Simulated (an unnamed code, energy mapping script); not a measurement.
# GdCd2: energy mapping under PBE+U (6 eV)

How strongly do the moments of GdCd2 couple under PBE+U (6 eV)? The plan is to run several orders and fit a Heisenberg model.

Method: PBE with U = 6 eV on Gd f, ortho-atomic projectors; plane waves, U on orthogonalised atomic orbitals unless named otherwise, collinear spin, no spin–orbit coupling, in the unnamed code.

Most raw output is cut from this account.

## 1. Set-up

Symmetry: P6/mmm, No. 191, hexagonal system. The conventional cell has a = 4.965 Å, b = 4.965 Å, c = 3.481 Å, α = 90.00°, β = 90.00°, γ = 120.00°. Gd has 12 Cd at 3.35 Å and 2 Gd at 3.48 Å nearest. Nearest to Cd lie 3 Cd at 2.87 Å and 6 Gd at 3.35 Å. Farther neighbours are not listed.

As a file:

```cif
data_structure
_symmetry_space_group_name_H-M 'P 1'
_symmetry_Int_Tables_number 1
_cell_length_a 4.9646
_cell_length_b 4.9646
_cell_length_c 3.4808
_cell_angle_alpha 90.000
_cell_angle_beta 90.000
_cell_angle_gamma 120.000
_cell_volume 74.30
loop_
_atom_site_label
_atom_site_type_symbol
_atom_site_fract_x
_atom_site_fract_y
_atom_site_fract_z
_atom_site_occupancy
Gd1 Gd 0.00000 0.00000 0.00000 1
Cd2 Cd 0.66667 0.33333 0.50000 1
Cd3 Cd 0.33333 0.66667 0.50000 1
```

The cell comes from a database of computed structures, and need not be the one that the compound takes in experiment.

A Hubbard U penalises fractional filling of the shell. It raises the cost of virtual hops to the neighbours, so couplings that rest on such hops usually weaken.

## 2. Probe run

One run in the crystal's own cell, under PBE with U = 5.4 eV on Gd f, ortho-atomic projectors, shows which elements keep a moment. Transition or f elements with 0.3 μB or more enter the spin model; moments induced on other atoms do not.

The input, input.yaml:

```yaml
crystal:
  lattice:
    - [4.964639605, 0.0, 0.0]
    - [-2.482319802, 4.299504018, 0.0]
    - [0.0, 0.0, 3.4808024]
  atoms:
    - { symbol: Gd, position: [0.0, 0.0, 0.0], spin: 7.0 }
    - { symbol: Cd, position: [0.666666667, 0.333333333, 0.5] }
    - { symbol: Cd, position: [0.333333333, 0.666666667, 0.5] }
magnetization:
  spin_polarized: true
kpoints:
  mp_grid: { grid: [9, 9, 11] }
hamiltonian:
  xc: pbe
  hubbard:
    sites: [{ species: Gd, l: f, u_eff: 5.4 }]
    projectors: ortho-atomic
scf:
  occupations: { method: fermi_dirac, width: 0.1 }
output:
  eigenvalues: true
```

Run with:

```console
$ dft run input.yaml --threads 4 --pin off --max-ram 8192MiB --backend cpu --events-out ev --progress --plain --runs-dir out
```

Elapsed: 14 s, on 4 threads of Arm Neoverse N1, shared host; peak memory 0.69 GiB.

Spin moment in the sphere by atom:

| atom | spin moment in the sphere (μB) |
| --- | --- |
| Gd1 | 7.34 |
| Cd2 | 0.01 |
| Cd3 | 0.01 |

The run ends ferromagnetic; Gd carries the moments.

## 3. One set of occupation matrices for all orders

A corrected shell can settle in several orbital fillings. One parallel run, with an occupation width a fifth wider than the orders use, therefore is to supply the occupation matrices. All orders start from them.

Changes to input.yaml since step 2:

```diff
@@ -16,6 +16,6 @@
   hubbard:
-    sites: [{ species: Gd, l: f, u_eff: 5.4 }]
+    sites: [{ species: Gd, l: f, u_eff: 6.0 }]
     projectors: ortho-atomic
 scf:
-  occupations: { method: fermi_dirac, width: 0.1 }
+  occupations: { method: fermi_dirac, width: 0.12 }
 output:
```

Elapsed: 13 s, on 4 threads; peak memory 0.66 GiB.

Read from the output:

```yaml
final_state: ferromagnetic
electrons_in_the_corrected_shells: 7.008 e
largest_moment: 7.337 μB
```

## 4. Run 1 (parallel; cell A, 6 atoms)

Each cell gets its own parallel run on the same mesh, so that most of the mesh error cancels in the differences.

The input, input.yaml:

```yaml
crystal:
  lattice:
    - [-4.964639605, 0.0, 0.0]
    - [-2.482319802, 4.299504018, 3.4808024]
    - [-2.482319802, 4.299504018, -3.4808024]
  atoms:
    - { symbol: Gd, position: [0.0, 0.0, 0.0], spin: 7.0 }
    - { symbol: Gd, position: [0.0, 0.5, 0.5], spin: 7.0 }
    - { symbol: Cd, position: [0.333333333, 0.416666666, 0.916666666] }
    - { symbol: Cd, position: [0.333333333, 0.916666667, 0.416666667] }
    - { symbol: Cd, position: [0.666666667, 0.583333333, 0.083333334] }
    - { symbol: Cd, position: [0.666666667, 0.083333334, 0.583333333] }
magnetization:
  spin_polarized: true
kpoints:
  mp_grid: { grid: [9, 9, 9] }
hamiltonian:
  xc: pbe
  hubbard:
    sites:
      - { species: Gd, l: f, u_eff: 6.0 }
      - { site: 0, l: f, u_eff: 6.0, starting_ns: [{ spin: up, occupation_matrix: gd1_major }, { spin: down, occupation_matrix: gd1_minor }] }
      - { site: 1, l: f, u_eff: 6.0, starting_ns: [{ spin: up, occupation_matrix: gd1_major }, { spin: down, occupation_matrix: gd1_minor }] }
    projectors: ortho-atomic
    occupation_matrices:
      gd1_major:
        matrix:
          - [0.999, 0.0, 0.0, 0.0, 0.0, 0.0, 0.0]
          - [0.0, 0.999, 0.0, 0.0, 0.0, 0.0, 0.0]
          - [0.0, 0.0, 0.999, 0.0, 0.0, 0.0, 0.0]
          - [0.0, 0.0, 0.0, 0.999, 0.0, 0.0, 0.0]
          - [0.0, 0.0, 0.0, 0.0, 0.999, 0.0, 0.0]
          - [0.0, 0.0, 0.0, 0.0, 0.0, 0.999, 0.0]
          - [0.0, 0.0, 0.0, 0.0, 0.0, 0.0, 0.999]
      gd1_minor:
        matrix:
          - [0.001, 0.0, 0.0, 0.0, 0.0, 0.0, 0.0]
          - [0.0, 0.002, 0.0, 0.0, 0.0, 0.0, 0.0]
          - [0.0, 0.0, 0.002, 0.0, 0.0, 0.0, 0.0]
          - [0.0, 0.0, 0.0, 0.003, 0.0, 0.0, 0.0]
          - [0.0, 0.0, 0.0, 0.0, 0.003, 0.0, 0.0]
          - [0.0, 0.0, 0.0, 0.0, 0.0, 0.002, 0.0]
          - [0.0, 0.0, 0.0, 0.0, 0.0, 0.0, 0.001]
scf:
  occupations: { method: fermi_dirac, width: 0.1 }
output:
  eigenvalues: true
  write_density: true
  write_potential: true
  elf: true
  volumetric_format: npy
```

Elapsed: 1.7 min, on 4 threads; peak memory 2.3 GiB.

Spin moment in the sphere by atom:

```
atom  spin moment in the sphere (μB)
 Gd1                            7.34
 Gd2                            7.34
 Cd3                            0.01
 Cd4                            0.01
 Cd5                            0.01
 Cd6                            0.01
```

The run ends ferromagnetic.

Spin density in the bc plane at fractional x = 0.000, with atoms of Gd within 0.2 Å of it.

Ten even steps from '0' (0 e/Å³) to '9' (13 e/Å³), each cell a mean:
```
74000000000000004
11000000000000000
00000000000000000
00000000000000000
00000000000000000
00000000000000000
00000001200000000
00000004740000000
00000003972000000
00000000341000000
00000000000000000
00000000000000000
00000000000000000
00000000000000000
00000000000000000
31000000000000014
93000000000000017
```
Columns run along b (6.1 Å), rows up along c (6.1 Å). Atoms in or near the plane, at fractional coordinates: Gd at (0.00, 0.00), Gd at (0.50, 0.50).

ELF in the bc plane at fractional x = 0.000, with atoms of Gd within 0.2 Å of it. It is the smooth field of the valence electrons, not physical close to the nuclei.

Ten even steps from '_' (0.09) to '@' (0.82), each cell a mean:
```
++@@@@==__::==--::::::--::__--@@@@
@@@@%%--__::====--------::____==@@
****++::..::------------::..____--
..................::::::::::..____
................______..::::::::::
------::....++##**==____..::------
--====::__--%%@@@@@@++____::----::
::----::__--@@@@++%%@@==__::----::
::::----__..%%@@==++@@**__..----::
::::----..__==@@@@@@@@##....--==--
--------::____==%%@@%%++....--====
--------::..____..----......::::::
__....::::::::..______........____
::____..::--------::::::....::--==
%%++..__..----------==--....++%%@@
@@@@++__..----::::--==--....**@@@@
--@@%%::__----::::::----....**@@++
```
Columns run along b (6.1 Å), rows up along c (6.1 Å). Atoms in or near the plane, at fractional coordinates: Gd at (0.00, 0.00), Gd at (0.50, 0.50).

## 5. Run 2 (compensated +−; cell A, 6 atoms)

This order reverses 2 of the 2 neighbours at 3.48 Å, 4 of the 6 neighbours at 4.96 Å and 4 of the 12 neighbours at 6.06 Å, counted for an average magnetic atom.

Changes to input.yaml since step 4:

```diff
@@ -7,3 +7,3 @@
     - { symbol: Gd, position: [0.0, 0.0, 0.0], spin: 7.0 }
-    - { symbol: Gd, position: [0.0, 0.5, 0.5], spin: 7.0 }
+    - { symbol: Gd, position: [0.0, 0.5, 0.5], spin: -7.0 }
     - { symbol: Cd, position: [0.333333333, 0.416666666, 0.916666666] }
@@ -22,3 +22,3 @@
       - { site: 0, l: f, u_eff: 6.0, starting_ns: [{ spin: up, occupation_matrix: gd1_major }, { spin: down, occupation_matrix: gd1_minor }] }
-      - { site: 1, l: f, u_eff: 6.0, starting_ns: [{ spin: up, occupation_matrix: gd1_major }, { spin: down, occupation_matrix: gd1_minor }] }
+      - { site: 1, l: f, u_eff: 6.0, starting_ns: [{ spin: up, occupation_matrix: gd1_minor }, { spin: down, occupation_matrix: gd1_major }] }
     projectors: ortho-atomic
```

The job ended after 96 s (4 threads; peak memory 2.3 GiB; 6.4 min of CPU time).

Spin moment in the sphere by atom:

```csv
atom,spin moment in the sphere (μB)
Gd1,7.22
Gd2,-7.22
Cd3,0.00
Cd4,0.00
Cd5,0.00
Cd6,0.00
```

The run ends antiferromagnetic, 46.19 meV a magnetic atom above the parallel order of its cell (energies taken at zero occupation width, not the printed F).

Spin density in the bc plane at fractional x = 0.000, with atoms of Gd within 0.2 Å of it.

Values in e/Å³, 9 rows by 16 columns, each cell a mean:
```
  7   4   0   0   0   0   0   0   0   0   0   0   0   0   0   3
  0   0   0   0   0   0   0   0   0   0   0   0   0   0   0   0
  0   0   0   0   0   0   0   0   0   0   0   0   0   0   0   0
  0   0   0   0   0   0  -1  -4  -3  -1   0   0   0   0   0   0
  0   0   0   0   0   0  -1  -8 -11  -5  -1   0   0   0   0   0
  0   0   0   0   0   0   0  -1  -2  -1   0   0   0   0   0   0
  0   0   0   0   0   0   0   0   0   0   0   0   0   0   0   0
  0   0   0   0   0   0   0   0   0   0   0   0   0   0   0   1
  9   3   0   0   0   0   0   0   0   0   0   0   0   0   2   8
```
Columns run along b (6.1 Å), rows up along c (6.1 Å). Atoms in or near the plane, at fractional coordinates: Gd at (0.00, 0.00), Gd at (0.50, 0.50).

ELF in the bc plane at fractional x = 0.000, with atoms of Gd within 0.2 Å of it. It is the smooth field of the valence electrons, not physical close to the nuclei.

Ten even steps from '_' (0.09) to '@' (0.82), each cell a mean:
```
**@@@@==__::==--::::----::__--@@@@
@@@@%%--__::====--------::____==@@
****==..__::------------::..____--
......____........::::::::::..____
........____......____..::::::::::
------::__..++##**==____..::------
--====::__--%%@@@@@@++____::------
::----::__--@@@@++%%@@==__::----::
::::----__..%%@@==++@@**....----::
::::----..__==@@@@@@@@##....--==--
--------::____==%%@@%%++....--====
--------::..____..----..__..::::::
__....::::::::..__________________
::____..::--------::::::..__..--==
%%++..__..----------==--....==%%@@
@@@@++__..----::::--==--....**@@@@
--@@%%::__----::::::----....**@@**
```
Columns run along b (6.1 Å), rows up along c (6.1 Å). Atoms in or near the plane, at fractional coordinates: Gd at (0.00, 0.00), Gd at (0.50, 0.50).

## 6. Order 3: parallel, cell B of 6 atoms

The parallel order again, as the reference for this cell.

This run holds the same structure in another cell (a 4.965 → 3.481 Å, b 6.063 → 4.965 Å, c 6.063 → 8.599 Å, α 70.1 → 90.0°, β 65.8 → 90.0°, γ 65.8 → 90.0°).

The input, input.yaml:

```yaml
crystal:
  lattice:
    - [0.0, 0.0, 3.4808024]
    - [4.964639605, 0.0, 0.0]
    - [1.0e-09, 8.599008036, 0.0]
  atoms:
    - { symbol: Gd, position: [0.0, 0.0, 0.0], spin: 7.0 }
    - { symbol: Gd, position: [0.0, 0.5, 0.5], spin: 7.0 }
    - { symbol: Cd, position: [0.5, 0.500000001, 0.166666666] }
    - { symbol: Cd, position: [0.5, 0.0, 0.666666667] }
    - { symbol: Cd, position: [0.5, 0.0, 0.333333334] }
    - { symbol: Cd, position: [0.5, 0.5, 0.833333333] }
magnetization:
  spin_polarized: true
kpoints:
  mp_grid: { grid: [11, 8, 5] }
hamiltonian:
  xc: pbe
  hubbard:
    sites:
      - { species: Gd, l: f, u_eff: 6.0 }
      - { site: 0, l: f, u_eff: 6.0, starting_ns: [{ spin: up, occupation_matrix: gd1_major }, { spin: down, occupation_matrix: gd1_minor }] }
      - { site: 1, l: f, u_eff: 6.0, starting_ns: [{ spin: up, occupation_matrix: gd1_major }, { spin: down, occupation_matrix: gd1_minor }] }
    projectors: ortho-atomic
    occupation_matrices:
      gd1_major:
        matrix:
          - [0.999, 0.0, 0.0, 0.0, 0.0, 0.0, 0.0]
          - [0.0, 0.999, 0.0, 0.0, 0.0, 0.0, 0.0]
          - [0.0, 0.0, 0.999, 0.0, 0.0, 0.0, 0.0]
          - [0.0, 0.0, 0.0, 0.999, 0.0, 0.0, 0.0]
          - [0.0, 0.0, 0.0, 0.0, 0.999, 0.0, 0.0]
          - [0.0, 0.0, 0.0, 0.0, 0.0, 0.999, 0.0]
          - [0.0, 0.0, 0.0, 0.0, 0.0, 0.0, 0.999]
      gd1_minor:
        matrix:
          - [0.001, 0.0, 0.0, 0.0, 0.0, 0.0, 0.0]
          - [0.0, 0.002, 0.0, 0.0, 0.0, 0.0, 0.0]
          - [0.0, 0.0, 0.002, 0.0, 0.0, 0.0, 0.0]
          - [0.0, 0.0, 0.0, 0.003, 0.0, 0.0, 0.0]
          - [0.0, 0.0, 0.0, 0.0, 0.003, 0.0, 0.0]
          - [0.0, 0.0, 0.0, 0.0, 0.0, 0.002, 0.0]
          - [0.0, 0.0, 0.0, 0.0, 0.0, 0.0, 0.001]
scf:
  occupations: { method: fermi_dirac, width: 0.1 }
output:
  eigenvalues: true
```

It took 71 s on 4 threads; peak memory 1.8 GiB; 4.6 min of CPU time.

The run ends ferromagnetic. For each magnetic atom its energy differs from the parallel run of the first cell by -0.63 meV, an error that one common reference would have brought in.

## 7. Run 4 (compensated +−; cell B, 6 atoms)

This order reverses 0 of the 2 neighbours at 3.48 Å, 4 of the 6 neighbours at 4.96 Å and 8 of the 12 neighbours at 6.06 Å, counted for an average magnetic atom.

Changes to input.yaml since step 6:

```diff
@@ -7,3 +7,3 @@
     - { symbol: Gd, position: [0.0, 0.0, 0.0], spin: 7.0 }
-    - { symbol: Gd, position: [0.0, 0.5, 0.5], spin: 7.0 }
+    - { symbol: Gd, position: [0.0, 0.5, 0.5], spin: -7.0 }
     - { symbol: Cd, position: [0.5, 0.500000001, 0.166666666] }
@@ -22,3 +22,3 @@
       - { site: 0, l: f, u_eff: 6.0, starting_ns: [{ spin: up, occupation_matrix: gd1_major }, { spin: down, occupation_matrix: gd1_minor }] }
-      - { site: 1, l: f, u_eff: 6.0, starting_ns: [{ spin: up, occupation_matrix: gd1_major }, { spin: down, occupation_matrix: gd1_minor }] }
+      - { site: 1, l: f, u_eff: 6.0, starting_ns: [{ spin: up, occupation_matrix: gd1_minor }, { spin: down, occupation_matrix: gd1_major }] }
     projectors: ortho-atomic
```

The job ended after 38 s (4 threads; peak memory 1.7 GiB).

The run ends antiferromagnetic, 14.11 meV a magnetic atom above the parallel order of its cell (energies taken at zero occupation width, not the printed F).

## 8. Parallel start in cell C (6 atoms)

This run holds the same structure in another cell (a 3.481 → 4.965 Å, c 8.599 → 6.962 Å, γ 90.0 → 120.0°).

The input, input.yaml:

```yaml
crystal:
  lattice:
    - [4.964639605, 0.0, 0.0]
    - [-2.482319802, 4.299504018, 0.0]
    - [0.0, 0.0, 6.9616048]
  atoms:
    - { symbol: Gd, position: [0.0, 0.0, 0.0], spin: 7.0 }
    - { symbol: Gd, position: [0.0, 0.0, 0.5], spin: 7.0 }
    - { symbol: Cd, position: [0.666666667, 0.333333333, 0.25] }
    - { symbol: Cd, position: [0.666666667, 0.333333333, 0.75] }
    - { symbol: Cd, position: [0.333333333, 0.666666667, 0.25] }
    - { symbol: Cd, position: [0.333333333, 0.666666667, 0.75] }
magnetization:
  spin_polarized: true
kpoints:
  mp_grid: { grid: [9, 9, 6] }
hamiltonian:
  xc: pbe
  hubbard:
    sites:
      - { species: Gd, l: f, u_eff: 6.0 }
      - { site: 0, l: f, u_eff: 6.0, starting_ns: [{ spin: up, occupation_matrix: gd1_major }, { spin: down, occupation_matrix: gd1_minor }] }
      - { site: 1, l: f, u_eff: 6.0, starting_ns: [{ spin: up, occupation_matrix: gd1_major }, { spin: down, occupation_matrix: gd1_minor }] }
    projectors: ortho-atomic
    occupation_matrices:
      gd1_major:
        matrix:
          - [0.999, 0.0, 0.0, 0.0, 0.0, 0.0, 0.0]
          - [0.0, 0.999, 0.0, 0.0, 0.0, 0.0, 0.0]
          - [0.0, 0.0, 0.999, 0.0, 0.0, 0.0, 0.0]
          - [0.0, 0.0, 0.0, 0.999, 0.0, 0.0, 0.0]
          - [0.0, 0.0, 0.0, 0.0, 0.999, 0.0, 0.0]
          - [0.0, 0.0, 0.0, 0.0, 0.0, 0.999, 0.0]
          - [0.0, 0.0, 0.0, 0.0, 0.0, 0.0, 0.999]
      gd1_minor:
        matrix:
          - [0.001, 0.0, 0.0, 0.0, 0.0, 0.0, 0.0]
          - [0.0, 0.002, 0.0, 0.0, 0.0, 0.0, 0.0]
          - [0.0, 0.0, 0.002, 0.0, 0.0, 0.0, 0.0]
          - [0.0, 0.0, 0.0, 0.003, 0.0, 0.0, 0.0]
          - [0.0, 0.0, 0.0, 0.0, 0.003, 0.0, 0.0]
          - [0.0, 0.0, 0.0, 0.0, 0.0, 0.002, 0.0]
          - [0.0, 0.0, 0.0, 0.0, 0.0, 0.0, 0.001]
scf:
  occupations: { method: fermi_dirac, width: 0.1 }
output:
  eigenvalues: true
```

It took 37 s on 4 threads; peak memory 1.2 GiB; 2.4 min of CPU time.

The run ends ferromagnetic. For each magnetic atom its energy differs from the parallel run of the first cell by 0.72 meV, an error that one common reference would have brought in.

## 9. Order 6: compensated +−, cell C of 6 atoms

This order reverses 2 of the 2 neighbours at 3.48 Å, 0 of the 6 neighbours at 4.96 Å and 12 of the 12 neighbours at 6.06 Å, counted for an average magnetic atom.

Changes to input.yaml since step 8:

```diff
@@ -7,3 +7,3 @@
     - { symbol: Gd, position: [0.0, 0.0, 0.0], spin: 7.0 }
-    - { symbol: Gd, position: [0.0, 0.0, 0.5], spin: 7.0 }
+    - { symbol: Gd, position: [0.0, 0.0, 0.5], spin: -7.0 }
     - { symbol: Cd, position: [0.666666667, 0.333333333, 0.25] }
@@ -22,3 +22,3 @@
       - { site: 0, l: f, u_eff: 6.0, starting_ns: [{ spin: up, occupation_matrix: gd1_major }, { spin: down, occupation_matrix: gd1_minor }] }
-      - { site: 1, l: f, u_eff: 6.0, starting_ns: [{ spin: up, occupation_matrix: gd1_major }, { spin: down, occupation_matrix: gd1_minor }] }
+      - { site: 1, l: f, u_eff: 6.0, starting_ns: [{ spin: up, occupation_matrix: gd1_minor }, { spin: down, occupation_matrix: gd1_major }] }
     projectors: ortho-atomic
```

Run time: 20 s. Hardware: 4 threads; peak memory 1.1 GiB.

The run ends antiferromagnetic, 53.25 meV a magnetic atom above the parallel order of its cell (energies taken at zero occupation width, not the printed F).

## 10. Order 7: parallel, cell D of 9 atoms

A new cell needs its own zero of energy.

The input, input.yaml:

```yaml
crystal:
  lattice:
    - [4.964639605, 0.0, 0.0]
    - [2.482319802, -4.299504018, -3.4808024]
    - [2.482319803, 4.299504018, -6.9616048]
  atoms:
    - { symbol: Gd, position: [0.0, 0.0, 0.0], spin: 7.0 }
    - { symbol: Gd, position: [0.333333333, 0.666666667, 0.666666667], spin: 7.0 }
    - { symbol: Gd, position: [0.666666667, 0.333333333, 0.333333333], spin: 7.0 }
    - { symbol: Cd, position: [0.722222223, 0.611111111, 0.944444444] }
    - { symbol: Cd, position: [0.055555556, 0.277777778, 0.611111111] }
    - { symbol: Cd, position: [0.388888889, 0.944444445, 0.277777778] }
    - { symbol: Cd, position: [0.277777777, 0.388888889, 0.055555556] }
    - { symbol: Cd, position: [0.611111111, 0.055555555, 0.722222222] }
    - { symbol: Cd, position: [0.944444444, 0.722222222, 0.388888889] }
magnetization:
  spin_polarized: true
kpoints:
  mp_grid: { grid: [9, 9, 9] }
hamiltonian:
  xc: pbe
  hubbard:
    sites:
      - { species: Gd, l: f, u_eff: 6.0 }
      - { site: 0, l: f, u_eff: 6.0, starting_ns: [{ spin: up, occupation_matrix: gd1_major }, { spin: down, occupation_matrix: gd1_minor }] }
      - { site: 1, l: f, u_eff: 6.0, starting_ns: [{ spin: up, occupation_matrix: gd1_major }, { spin: down, occupation_matrix: gd1_minor }] }
      - { site: 2, l: f, u_eff: 6.0, starting_ns: [{ spin: up, occupation_matrix: gd1_major }, { spin: down, occupation_matrix: gd1_minor }] }
    projectors: ortho-atomic
    occupation_matrices:
      gd1_major:
        matrix:
          - [0.999, 0.0, 0.0, 0.0, 0.0, 0.0, 0.0]
          - [0.0, 0.999, 0.0, 0.0, 0.0, 0.0, 0.0]
          - [0.0, 0.0, 0.999, 0.0, 0.0, 0.0, 0.0]
          - [0.0, 0.0, 0.0, 0.999, 0.0, 0.0, 0.0]
          - [0.0, 0.0, 0.0, 0.0, 0.999, 0.0, 0.0]
          - [0.0, 0.0, 0.0, 0.0, 0.0, 0.999, 0.0]
          - [0.0, 0.0, 0.0, 0.0, 0.0, 0.0, 0.999]
      gd1_minor:
        matrix:
          - [0.001, 0.0, 0.0, 0.0, 0.0, 0.0, 0.0]
          - [0.0, 0.002, 0.0, 0.0, 0.0, 0.0, 0.0]
          - [0.0, 0.0, 0.002, 0.0, 0.0, 0.0, 0.0]
          - [0.0, 0.0, 0.0, 0.003, 0.0, 0.0, 0.0]
          - [0.0, 0.0, 0.0, 0.0, 0.003, 0.0, 0.0]
          - [0.0, 0.0, 0.0, 0.0, 0.0, 0.002, 0.0]
          - [0.0, 0.0, 0.0, 0.0, 0.0, 0.0, 0.001]
scf:
  occupations: { method: fermi_dirac, width: 0.1 }
output:
  eigenvalues: true
```

Wall time 6.3 min (4 threads); peak memory 7 GiB; 25 min of CPU time.

The run ends ferromagnetic. For each magnetic atom its energy differs from the parallel run of the first cell by -0.51 meV, an error that one common reference would have brought in.

[end of part 1 of 2]

[Logs and program files are shortened in this print: banners, set-up blocks, solver, clock and traceback lines can be left out without a mark of their own.]

[Logs are printed without paths, hosts, clocks, repeated set-up lines and the standing remarks that a program may print on its own settings, such as how far it seeks lower states.]

[Hosts, paths, dates, database ids (printed as entryN), source tags and the programs' standing remarks are cut or masked in the printed files.]

[Where a cell is said to come from a database of computed structures, the database is the Materials Project.]
